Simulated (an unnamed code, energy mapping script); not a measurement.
# VCl2O monolayer: J from the energies of magnetic orders

How strongly do the moments of VCl2O monolayer couple under PBE? The plan is to run several orders and fit a Heisenberg model.

Program: the unnamed code. Level of theory: PBE; plane waves, collinear spin, no spin–orbit coupling. Results are calculated unless marked as measured.

In doubt: warnings of the run leave room for a lower electronic state (steps 5, 7), so energies may not be the lowest and differences between runs may mislead.

## Step 1: Set-up

The cell holds 4 atoms: 1 V, 2 Cl and 1 O. Cell: a = 3.642 Å, b = 3.518 Å, c = 18.329 Å, α = 90.0°, β = 90.0°, γ = 90.0°. It derives from VCl2O. one layer cut from the bulk crystal, unrelaxed, 15 A of vacuum. Vacuum lies along c.

As a file:

```cif
data_structure
_symmetry_space_group_name_H-M 'P 1'
_symmetry_Int_Tables_number 1
_cell_length_a 3.6422
_cell_length_b 3.5179
_cell_length_c 18.3294
_cell_angle_alpha 90.000
_cell_angle_beta 90.000
_cell_angle_gamma 90.000
_cell_volume 234.85
loop_
_atom_site_label
_atom_site_type_symbol
_atom_site_fract_x
_atom_site_fract_y
_atom_site_fract_z
_atom_site_occupancy
V1 V 0.50000 0.00000 0.50000 1
Cl2 Cl 0.50000 0.50000 0.40918 1
Cl3 Cl 0.50000 0.50000 0.59082 1
O4 O 0.00000 0.00000 0.50000 1
```

The cell comes from a database of computed structures, and need not be the one that the compound takes in experiment.

A plain semilocal functional is the cheapest rung. It tends to spread open shells too far.

## Step 2: Run 1 (parallel; cell A, 8 atoms)

The parallel order is the zero of energy for this cell and mesh.

input.yaml

```yaml
crystal:
  lattice:
    - [3.64216, 3.517888, 0.0]
    - [0.0, 7.035776, 0.0]
    - [0.0, 0.0, 18.329395]
  atoms:
    - { symbol: V, position: [0.5, 0.75, 0.5], spin: 2.0 }
    - { symbol: V, position: [0.5, 0.25, 0.5], spin: 2.0 }
    - { symbol: Cl, position: [0.5, 0.0, 0.409179] }
    - { symbol: Cl, position: [0.5, 0.5, 0.409179] }
    - { symbol: Cl, position: [0.5, 0.0, 0.590821] }
    - { symbol: Cl, position: [0.5, 0.5, 0.590821] }
    - { symbol: O, position: [0.0, 0.0, 0.5] }
    - { symbol: O, position: [0.0, 0.5, 0.5] }
magnetization:
  spin_polarized: true
kpoints:
  mp_grid: { grid: [7, 7, 1] }
hamiltonian:
  xc: pbe
scf:
  occupations: { method: fermi_dirac, width: 0.05 }
output:
  eigenvalues: true
```

Launch:

```bash
$ dft run input.yaml --threads 4 --pin off --max-ram 8192MiB --backend cpu --events-out ev --progress --plain --runs-dir out
```

Numbers of over 12 decimals in the logs are rounded to 6 here.

Log:

```text
Engine: dft, aarch64-unknown-linux-gnu
Pseudopotentials: kind: paw
Pseudopotential: V, paw, valence charge 13, recommended cutoff 420 eV (normal), V.paw
Pseudopotential: Cl, paw, valence charge 7, recommended cutoff 420 eV (normal), Cl.paw
Pseudopotential: O, paw, valence charge 6, recommended cutoff 420 eV (normal), O.paw
Functional definition: PBE
  parameter kappa = 0.804
  parameter beta = 0.066725
  exchange = pbe_x(kappa = kappa, mu = beta*pi^2/3)
  correlation = pbe_c(beta = beta)
Crystal: 8 atoms, lattice volume = 469.698 Å³
Basis set: ecut = 420 eV, 9179 PW (Γ)
Bands: 43, of which v1, the nominal top of the filled ones, is band 33 counted from 1 (32 counted from 0)
Symmetry: 16 space group operations
Space group: Pmmm (ITA 47), of the structure as read, at distance tolerance 7.8e-5 Å
Magnetic group: BNS 47.249 (UNI 347), of the structure as read, at distance tolerance 7.8e-5 Å
k-points: 16 of 49
Non-local potential: V, projectors of the file, l = 0: 3, l = 1: 2, l = 2: 3, l = 3: 1
Non-local potential: Cl, projectors of the file, l = 0: 2, l = 1: 2, l = 2: 2
Non-local potential: O, projectors of the file, l = 0: 2, l = 1: 2, l = 2: 1
PAW form: soft (Blöchl's): semilocal exchange-correlation on the pseudo side does not see the compensation charge
PAW one-centre angular grid: V, 590 points (default); XC on 64 Gauss nodes
PAW one-centre angular grid: Cl, 110 points (default); XC on 64 Gauss nodes
PAW one-centre angular grid: O, 110 points (default); XC on 64 Gauss nodes
Initial density: superposition of atomic densities (neutral atoms: chi_scale 0, normalization atom)
Starting moments: Σ|m| = 4 μB on 2 of 8 sites
Initial wavefunctions: pseudopotential atomic-orbital guess
Functional: x = pbe(κ = 0.804, μ = 0.219515), c = pbe(β = 0.066725)
SCF iter   1: F=—  HF=-11292.375648 eV  |F-HF|=—  |Δ(HF+E_count)|=         —  Δρ=4.50e-2 (↑4.50e-2 ↓3.00e-2)  dr2=2.40e1  dr2_m=1.30e0  M=2.000 μB ∫|m|=2.267 μB  β_m=0.30  ethr=3.10e-3  ⟨swp⟩=9.0  Hψ=6020  notcnv=0
Mixer restart at iter 1: flushing history
preconditioner: auto → LDOS  [metal: Δε(μ)=0.014 eV  Ē_g=8.744 eV  σ=0.050 eV  W_gap=0.07  n_scr=66 (ndim 8)  ℏωp=11.6 eV  f_vac=0.650  D(μ)=6.05/eV (n_scr^D=28)]
spin=Collinear: LDOS preconditioning applied to the charge; magnetization (m = ρ↑ − ρ↓) channel mixes plain (no charge-response kernel on spin).
SCF iter   2: F=—  HF=-11286.754524 eV  |F-HF|=—  |Δ(HF+E_count)|=    5.62e0  Δρ=2.31e-2 (↑2.31e-2 ↓1.09e-2)  dr2=4.04e0  dr2_m=6.11e-1  M=2.000 μB ∫|m|=2.444 μB  β_m=0.38  ethr=3.10e-3  ⟨swp⟩=3.0  Hψ=2897  notcnv=0  defer=37
SCF iter   3: F=—  HF=-11285.618241 eV  |F-HF|=—  |Δ(HF+E_count)|=    1.14e0  Δρ=1.04e-2 (↑1.04e-2 ↓6.14e-3)  dr2=5.99e-1  dr2_m=1.59e-1  M=2.000 μB ∫|m|=2.599 μB  β_m=0.57  ethr=3.10e-3  ⟨swp⟩=2.2  Hψ=2531  notcnv=0  defer=40
SCF iter   4: F=—  HF=-11285.493958 eV  |F-HF|=—  |Δ(HF+E_count)|=   1.24e-1  Δρ=2.41e-3 (↑2.10e-3 ↓2.41e-3)  dr2=6.43e-2  dr2_m=6.34e-3  M=2.000 μB ∫|m|=2.656 μB  β_m=0.66  ethr=9.08e-4  ⟨swp⟩=2.6  Hψ=2391  notcnv=0  defer=39
SCF iter   5: F=—  HF=-11285.496408 eV  |F-HF|=—  |Δ(HF+E_count)|=         —  Δρ=9.53e-4 (↑9.53e-4 ↓5.29e-4)  dr2=6.53e-3  dr2_m=1.10e-3  M=2.000 μB ∫|m|=2.685 μB  β_m=0.66  ethr=9.75e-5  ⟨swp⟩=2.2  Hψ=2670  notcnv=0  defer=43
SCF iter   6: F=—  HF=-11285.498248 eV  |F-HF|=—  |Δ(HF+E_count)|=   1.84e-3  Δρ=4.28e-4 (↑4.28e-4 ↓2.60e-4)  dr2=2.26e-3  dr2_m=1.15e-4  M=2.000 μB ∫|m|=2.680 μB  β_m=0.66  ethr=9.89e-6  ⟨swp⟩=2.2  Hψ=2432  notcnv=0  defer=43
SCF iter   7: F=—  HF=-11285.498619 eV  |F-HF|=—  |Δ(HF+E_count)|=   3.71e-4  Δρ=1.57e-4 (↑1.57e-4 ↓1.26e-4)  dr2=4.46e-4  dr2_m=1.03e-5  M=2.000 μB ∫|m|=2.676 μB  β_m=0.71  ethr=3.43e-6  ⟨swp⟩=2.1  Hψ=1940  notcnv=0  defer=43
SCF iter   8: F=—  HF=-11285.498683 eV  |F-HF|=—  |Δ(HF+E_count)|=   6.43e-5  Δρ=6.43e-5 (↑5.53e-5 ↓6.43e-5)  dr2=7.22e-5  dr2_m=1.65e-6  M=2.000 μB ∫|m|=2.674 μB  β_m=0.75  ethr=6.75e-7  ⟨swp⟩=2.0  Hψ=1980  notcnv=0  defer=43
SCF iter   9: F=—  HF=-11285.498713 eV  |F-HF|=—  |Δ(HF+E_count)|=   3.01e-5  Δρ=1.15e-5 (↑1.15e-5 ↓5.64e-6)  dr2=4.47e-7  dr2_m=2.36e-7  M=2.000 μB ∫|m|=2.672 μB  β_m=0.74  ethr=1.09e-7  ⟨swp⟩=2.0  Hψ=2180  notcnv=0  defer=43
SCF iter  10: F=—  HF=-11285.498713 eV  |F-HF|=—  |Δ(HF+E_count)|=   3.06e-8  Δρ=3.21e-6 (↑3.21e-6 ↓1.78e-6)  dr2=2.59e-8  dr2_m=1.97e-8  M=2.000 μB ∫|m|=2.672 μB  β_m=0.87  ethr=6.78e-10  ⟨swp⟩=2.1  Hψ=2355  notcnv=0  defer=43
SCF iter  11: F=-11285.498714 eV  HF=-11285.498714 eV  |F-HF|=1.14e-8  |Δ(HF+E_count)|=   1.05e-7  Δρ=1.01e-6 (↑6.10e-7 ↓1.01e-6)  dr2=1.33e-8  dr2_m=3.96e-10  M=2.000 μB ∫|m|=2.672 μB  ethr=3.93e-11  ⟨swp⟩=10.2  Hψ=5051  notcnv=0
SCF 1 converged in 11 iterations: F = -11285.498714 eV  dr2 = 1.33e-8
  greatest PAW one-centre occupation: 1.000 electrons in one spin orbital (limit 2), on the V atom at site 1 (counted from 0), in its partial waves of l = 0
SCF converged after 11 iterations
Magnetization: 2.0000 μB (34.0000 up, 32.0000 down)
Absolute magnetization: 2.6705 μB (∫|ρ↑−ρ↓|, with the PAW one-centre terms)
Spin contamination: 0.0425 ħ² per cell (⟨S²⟩ above its minimum at these occupations)
Per-site moments (μB) at R_I (Å): [(0.799784, 0.7511955), (0.799784, 0.7511955), (-0.012466, 0.998990), (-0.012466, 0.998990), (-0.012466, 0.998990), (-0.012466, 0.998990), (-0.102003, 0.7511955), (-0.102003, 0.7511955)]
Free energy (F): -11285.498714 eV
Harris-Foulkes:  -11285.498714 eV  (|F-HF|=1.14e-8)
Internal energy: -11285.472718 eV  (E = F + TS)
E sigma→0 (E₀):  -11285.485716 eV
Entropy (-TS):   -0.025996 eV (-3.249 meV/atom)
Fermi energy:    -2.844661 eV
--- Per-component energies (eV) ---
  E_band       = -1217.762556
  E_kinetic    = 1654.129276
  E_local      = -33099.744225  (includes V_loc(G=0)·N_el)
  E_nonlocal   = 112.412441
  E_hartree    = 15780.307315
  E_xc         = -831.964230
  E_vxc        = -1000.230487  (∫ρ·V_xc dr)
  E_paw        = -5173.120473  (= ΣΔE_a)
  E_vpaw       = -444.952144  (= ΣTr[D̂ρ^β])
  E_aug_tail   = 0.005672  (compensation charges beyond the density's cutoff)
  E_ewald      = 10272.501507
  E_smearing   = -0.025996  (= −TS)
  E_closure    = 0.000000  (closes the sum)
  Σ components = -11285.498714   (vs F -11285.498714, Δ=0.00e0)
--- Band table (eV; the first three rows and the last of 32) ---
  k-point 0 ↑: bands = [... 29 lower, -4.3850, -4.1705, -4.0841, -3.5391, -2.9684, -2.9676, -2.3052, -0.7711, ... 6 higher]
  k-point 1 ↑: bands = [... 29 lower, -4.3930, -4.3623, -4.2259, -3.3856, -2.9528, -2.7365, -2.2928, -0.7749, ... 6 higher]
  k-point 2 ↑: bands = [... 29 lower, -4.4160, -4.3897, -4.0911, -3.1761, -2.9303, -2.3034, -2.1660, -1.0284, ... 6 higher]
  k-point 15 ↓: bands = [... 29 lower, -4.5694, -4.5015, -4.2297, -2.2954, -1.7928, -1.5059, -0.9730, -0.3852, ... 6 higher]
```

The job ended after 16 s (4 threads of Arm Neoverse V1, shared host; peak memory 1.3 GiB; 60 s of CPU time).

Spin moment in the sphere by atom:

| atom | spin moment in the sphere (μB) |
| --- | --- |
| V1 | 0.800 |
| V2 | 0.800 |
| Cl3 | -0.012 |
| Cl4 | -0.012 |
| Cl5 | -0.012 |
| Cl6 | -0.012 |
| O7 | -0.102 |
| O8 | -0.102 |

The run ends ferromagnetic.

## Step 3: Run 2 (compensated +−; cell A, 8 atoms)

This order reverses 2 of the 2 neighbours at 3.52 Å, 2 of the 2 neighbours at 3.64 Å and 0 of the 4 neighbours at 5.06 Å, counted for an average magnetic atom.

Changes to input.yaml since step 2:

```diff
@@ -7,3 +7,3 @@
     - { symbol: V, position: [0.5, 0.75, 0.5], spin: 2.0 }
-    - { symbol: V, position: [0.5, 0.25, 0.5], spin: 2.0 }
+    - { symbol: V, position: [0.5, 0.25, 0.5], spin: -2.0 }
     - { symbol: Cl, position: [0.5, 0.0, 0.409179] }
```

Log:

```text
[...]
Crystal: 8 atoms, lattice volume = 469.698 Å³
Basis set: ecut = 420 eV, 9179 PW (Γ)
Bands: 43, of which v1, the nominal top of the filled ones, is band 33 counted from 1 (32 counted from 0)
Symmetry: 8 space group operations
[...]
k-points: 16 of 49
[...]
Starting moments: Σ|m| = 4 μB on 2 of 8 sites
Starting magnetic order: antiferromagnet; a translation exchanges its spin sublattices: spin-degenerate at every k-point
[...]
SCF iter   1: F=—  HF=-11292.455288 eV  |F-HF|=—  |Δ(HF+E_count)|=         —  Δρ=4.07e-2 (↑4.07e-2 ↓4.07e-2)  dr2=2.37e1  dr2_m=2.15e0  M=0.000 μB ∫|m|=1.627 μB  β_m=0.30  ethr=3.10e-3  ⟨swp⟩=7.8  Hψ=2947  notcnv=0  defer=1
[...]
SCF iter  11: F=-11285.496505 eV  HF=-11285.496505 eV  |F-HF|=3.82e-10  |Δ(HF+E_count)|=   7.59e-8  Δρ=2.57e-7 (↑2.57e-7 ↓2.57e-7)  dr2=6.83e-10  dr2_m=1.31e-10  M=0.000 μB ∫|m|=2.259 μB  ethr=1.29e-11  ⟨swp⟩=10.7  Hψ=2533  notcnv=0
SCF 1 converged in 11 iterations: F = -11285.496505 eV  dr2 = 6.83e-10
[...]
SCF converged after 11 iterations
Magnetization: 0.0000 μB (33.0000 up, 33.0000 down)
Absolute magnetization: 2.2521 μB (∫|ρ↑−ρ↓|, with the PAW one-centre terms)
[...]
Per-site moments (μB) at R_I (Å): [(0.733232, 0.7511955), (-0.733232, 0.7511955), (5.844900890819301e-17, 0.998990), (-3.0751878565924646e-17, 0.998990), (4.2745173576053445e-17, 0.998990), (2.271312230617506e-18, 0.998990), (-9.154698422674154e-18, 0.7511955), (9.154698422674e-18, 0.7511955)]
Free energy (F): -11285.496505 eV
[...]
Internal energy: -11285.487741 eV  (E = F + TS)
E sigma→0 (E₀):  -11285.492123 eV
Entropy (-TS):   -0.008764 eV (-1.095 meV/atom)
Fermi energy:    -2.820970 eV
[...]
--- Band table (eV; the first three rows and the last of 32) ---
  k-point 0 ↑: bands = [... 29 lower, -4.4241, -4.2557, -4.1277, -3.2995, -2.6887, -2.0714, -1.3660, -0.6277, ... 6 higher]
  k-point 1 ↑: bands = [... 29 lower, -4.4281, -4.4159, -4.2587, -3.2100, -2.4998, -2.0564, -1.2941, -0.6940, ... 6 higher]
  k-point 2 ↑: bands = [... 29 lower, -4.4557, -4.4148, -4.1544, -3.0777, -2.1220, -1.9434, -1.1744, -0.8279, ... 6 higher]
  k-point 15 ↓: bands = [... 29 lower, -4.5250, -4.5110, -4.2336, -3.1805, -2.7564, -2.1842, -1.3241, -0.6766, ... 6 higher]
```

Run time: 11 s. Hardware: 4 threads; peak memory 1.2 GiB; 42 s of CPU time.

Spin moment in the sphere by atom:

| atom | spin moment in the sphere (μB) |
| --- | --- |
| V1 | 0.733 |
| V2 | -0.733 |
| Cl3 | 0.000 |
| Cl4 | 0.000 |
| Cl5 | 0.000 |
| Cl6 | 0.000 |
| O7 | 0.000 |
| O8 | 0.000 |

The run ends antiferromagnetic, 3.20 meV a magnetic atom below the parallel order of its cell (energies taken at zero occupation width, not the printed F).

## Step 4: Run 3 (parallel; cell B, 8 atoms)

A new cell needs its own zero of energy.

This run holds the same structure in another cell (a 5.064 → 7.284 Å, b 7.036 → 3.518 Å, γ 46.0 → 90.0°).

input.yaml

```yaml
crystal:
  lattice:
    - [7.28432, 0.0, 0.0]
    - [0.0, 3.517888, 0.0]
    - [0.0, 0.0, 18.329395]
  atoms:
    - { symbol: V, position: [0.25, 0.0, 0.5], spin: 2.0 }
    - { symbol: V, position: [0.75, 0.0, 0.5], spin: 2.0 }
    - { symbol: Cl, position: [0.25, 0.5, 0.409179] }
    - { symbol: Cl, position: [0.75, 0.5, 0.409179] }
    - { symbol: Cl, position: [0.25, 0.5, 0.590821] }
    - { symbol: Cl, position: [0.75, 0.5, 0.590821] }
    - { symbol: O, position: [0.0, 0.0, 0.5] }
    - { symbol: O, position: [0.5, 0.0, 0.5] }
magnetization:
  spin_polarized: true
kpoints:
  mp_grid: { grid: [4, 7, 1] }
hamiltonian:
  xc: pbe
scf:
  occupations: { method: fermi_dirac, width: 0.05 }
output:
  eigenvalues: true
```

Log:

```text
[...]
Crystal: 8 atoms, lattice volume = 469.698 Å³
Basis set: ecut = 420 eV, 9139 PW (Γ)
Bands: 43, of which v1, the nominal top of the filled ones, is band 33 counted from 1 (32 counted from 0)
Symmetry: 16 space group operations
[...]
k-points: 12 of 28
[...]
Starting moments: Σ|m| = 4 μB on 2 of 8 sites
[...]
k-point 0 ↑: bands = [... 29 lower, -4.4426, -4.1686, -4.0831, -3.5390, -3.4366, -2.9723, -2.3035, -0.7658, ... 6 higher]
  k-point 1 ↑: bands = [... 29 lower, -4.5662, -4.4645, -4.2800, -3.1548, -3.1477, -2.8209, -2.4126, -0.9106, ... 6 higher]
  k-point 2 ↑: bands = [... 29 lower, -4.6697, -4.5575, -4.3372, -2.9307, -2.9223, -2.7095, -2.5579, -0.9521, ... 6 higher]
  k-point 11 ↓: bands = [... 29 lower, -4.7550, -4.1506, -4.1506, -1.0409, -1.0409, -1.0342, -1.0342, -0.8663, ... 6 higher]
[key lines of the parts left out:]
SCF converged after 12 iterations
Magnetization: 2.0000 μB (34.0000 up, 32.0000 down)
Free energy (F): -11285.503471 eV
Fermi energy:    -2.846211 eV
```

The job ended after 13 s (4 threads; peak memory 1.1 GiB; 51 s of CPU time).

The run ends ferromagnetic. For each magnetic atom its energy differs from the parallel run of the first cell by -2.66 meV, an error that one common reference would have brought in.

## Step 5: Order 4: compensated +−, cell B of 8 atoms

This order reverses 0 of the 2 neighbours at 3.52 Å, 2 of the 2 neighbours at 3.64 Å and 4 of the 4 neighbours at 5.06 Å, counted for an average magnetic atom.

Changes to input.yaml since step 4:

```diff
@@ -7,3 +7,3 @@
     - { symbol: V, position: [0.25, 0.0, 0.5], spin: 2.0 }
-    - { symbol: V, position: [0.75, 0.0, 0.5], spin: 2.0 }
+    - { symbol: V, position: [0.75, 0.0, 0.5], spin: -2.0 }
     - { symbol: Cl, position: [0.25, 0.5, 0.409179] }
```

Log:

```text
[...]
Crystal: 8 atoms, lattice volume = 469.698 Å³
Basis set: ecut = 420 eV, 9139 PW (Γ)
Bands: 43, of which v1, the nominal top of the filled ones, is band 33 counted from 1 (32 counted from 0)
Symmetry: 8 space group operations
[...]
k-points: 12 of 28
[...]
Starting moments: Σ|m| = 4 μB on 2 of 8 sites
[...]
k-point 0 ↑: bands = [... 29 lower, -4.4637, -4.2417, -4.1163, -3.4964, -2.6416, -2.0572, -1.6718, -0.6459, ... 6 higher]
  k-point 1 ↑: bands = [... 29 lower, -4.5832, -4.5210, -4.2786, -3.1613, -2.5282, -2.1609, -1.3546, -0.8567, ... 6 higher]
  k-point 2 ↑: bands = [... 29 lower, -4.6249, -4.5161, -4.4127, -2.9372, -2.4383, -2.3098, -0.9704, -0.8879, ... 6 higher]
  k-point 11 ↓: bands = [... 29 lower, -4.7386, -4.1269, -4.1206, -2.9717, -1.6391, -1.6226, -1.1040, -1.1023, ... 6 higher]
[key lines of the parts left out:]
SCF converged after 11 iterations
Magnetization: 0.0000 μB (33.0000 up, 33.0000 down)
Free energy (F): -11285.471444 eV
Fermi energy:    -2.791302 eV
```

Run time: 8.8 s. Hardware: 4 threads; peak memory 1.1 GiB.

The run ends antiferromagnetic, 13.30 meV a magnetic atom above the parallel order of its cell (energies taken at zero occupation width, not the printed F).

## Step 6: Parallel start in cell C (8 atoms)

The parallel order again, as the reference for this cell.

This run holds the same structure in another cell (a 7.284 → 3.642 Å, b 3.518 → 7.036 Å).

input.yaml

```yaml
crystal:
  lattice:
    - [3.64216, 0.0, 0.0]
    - [0.0, 7.035776, 0.0]
    - [0.0, 0.0, 18.329395]
  atoms:
    - { symbol: V, position: [0.5, 0.0, 0.5], spin: 2.0 }
    - { symbol: V, position: [0.5, 0.5, 0.5], spin: 2.0 }
    - { symbol: Cl, position: [0.5, 0.25, 0.409179] }
    - { symbol: Cl, position: [0.5, 0.75, 0.409179] }
    - { symbol: Cl, position: [0.5, 0.25, 0.590821] }
    - { symbol: Cl, position: [0.5, 0.75, 0.590821] }
    - { symbol: O, position: [0.0, 0.0, 0.5] }
    - { symbol: O, position: [0.0, 0.5, 0.5] }
magnetization:
  spin_polarized: true
kpoints:
  mp_grid: { grid: [7, 4, 1] }
hamiltonian:
  xc: pbe
scf:
  occupations: { method: fermi_dirac, width: 0.05 }
output:
  eigenvalues: true
```

Log:

```text
[...]
Crystal: 8 atoms, lattice volume = 469.698 Å³
Basis set: ecut = 420 eV, 9131 PW (Γ)
Bands: 43, of which v1, the nominal top of the filled ones, is band 33 counted from 1 (32 counted from 0)
Symmetry: 16 space group operations
[...]
k-points: 12 of 28
[...]
Starting moments: Σ|m| = 4 μB on 2 of 8 sites
[...]
k-point 0 ↑: bands = [... 29 lower, -4.1652, -4.1560, -4.0809, -3.5358, -3.1272, -3.0112, -2.9747, -2.3569, ... 6 higher]
  k-point 1 ↑: bands = [... 29 lower, -4.3776, -4.3370, -4.2370, -3.2047, -2.9411, -2.9387, -2.8537, -2.4307, ... 6 higher]
  k-point 2 ↑: bands = [... 29 lower, -4.5672, -4.3345, -4.3345, -2.9462, -2.9462, -2.6253, -2.6253, -2.6227, ... 6 higher]
  k-point 11 ↓: bands = [... 29 lower, -4.8890, -4.7619, -4.7619, -1.0520, -1.0520, -0.5496, -0.5496, -0.1642, ... 6 higher]
[key lines of the parts left out:]
SCF converged after 12 iterations
Magnetization: 2.0000 μB (34.0000 up, 32.0000 down)
Free energy (F): -11285.505424 eV
Fermi energy:    -2.857438 eV
```

Elapsed: 12 s, on 4 threads; peak memory 1.1 GiB; 48 s of CPU time.

The run ends ferromagnetic. For each magnetic atom its energy differs from the parallel run of the first cell by -2.62 meV, an error that one common reference would have brought in.

## Step 7: Run 6 (compensated +−; cell C, 8 atoms)

This order reverses 2 of the 2 neighbours at 3.52 Å, 0 of the 2 neighbours at 3.64 Å and 4 of the 4 neighbours at 5.06 Å, counted for an average magnetic atom.

Changes to input.yaml since step 6:

```diff
@@ -7,3 +7,3 @@
     - { symbol: V, position: [0.5, 0.0, 0.5], spin: 2.0 }
-    - { symbol: V, position: [0.5, 0.5, 0.5], spin: 2.0 }
+    - { symbol: V, position: [0.5, 0.5, 0.5], spin: -2.0 }
     - { symbol: Cl, position: [0.5, 0.25, 0.409179] }
```

Log:

```text
[...]
Crystal: 8 atoms, lattice volume = 469.698 Å³
Basis set: ecut = 420 eV, 9131 PW (Γ)
Bands: 43, of which v1, the nominal top of the filled ones, is band 33 counted from 1 (32 counted from 0)
Symmetry: 8 space group operations
[...]
k-points: 12 of 28
[...]
Starting moments: Σ|m| = 4 μB on 2 of 8 sites
[...]
k-point 0 ↑: bands = [... 29 lower, -4.2433, -4.1800, -4.1241, -3.3029, -2.8732, -2.7700, -1.9853, -1.9074, ... 6 higher]
  k-point 1 ↑: bands = [... 29 lower, -4.4500, -4.3266, -4.2519, -3.0991, -2.7485, -2.7063, -2.0239, -1.9590, ... 6 higher]
  k-point 2 ↑: bands = [... 29 lower, -4.4945, -4.4755, -4.3577, -2.9676, -2.6393, -2.6186, -2.0687, -2.0258, ... 6 higher]
  k-point 11 ↓: bands = [... 29 lower, -4.8996, -4.7696, -4.7685, -2.9716, -1.0744, -0.8957, -0.7613, -0.7227, ... 6 higher]
[key lines of the parts left out:]
SCF converged after 13 iterations
Magnetization: 0.0000 μB (33.0000 up, 33.0000 down)
Free energy (F): -11285.503032 eV
Fermi energy:    -2.867951 eV
```

The job ended after 8.8 s (4 threads; peak memory 1.1 GiB).

The run ends antiferromagnetic, 1.28 meV a magnetic atom below the parallel order of its cell (energies taken at zero occupation width, not the printed F).

(Part 1 of 2 ends here.)

[Logs and program files are shortened in this print: banners, set-up blocks, solver, clock and traceback lines can be left out without a mark of their own.]

[Logs are printed without paths, hosts, clocks, repeated set-up lines and the standing remarks that a program may print on its own settings, such as how far it seeks lower states.]

[Hosts, paths, dates, database ids (printed as entryN), source tags and the programs' standing remarks are cut or masked in the printed files.]

[Where a cell is said to come from a database of computed structures, the database is the Materials Project.]
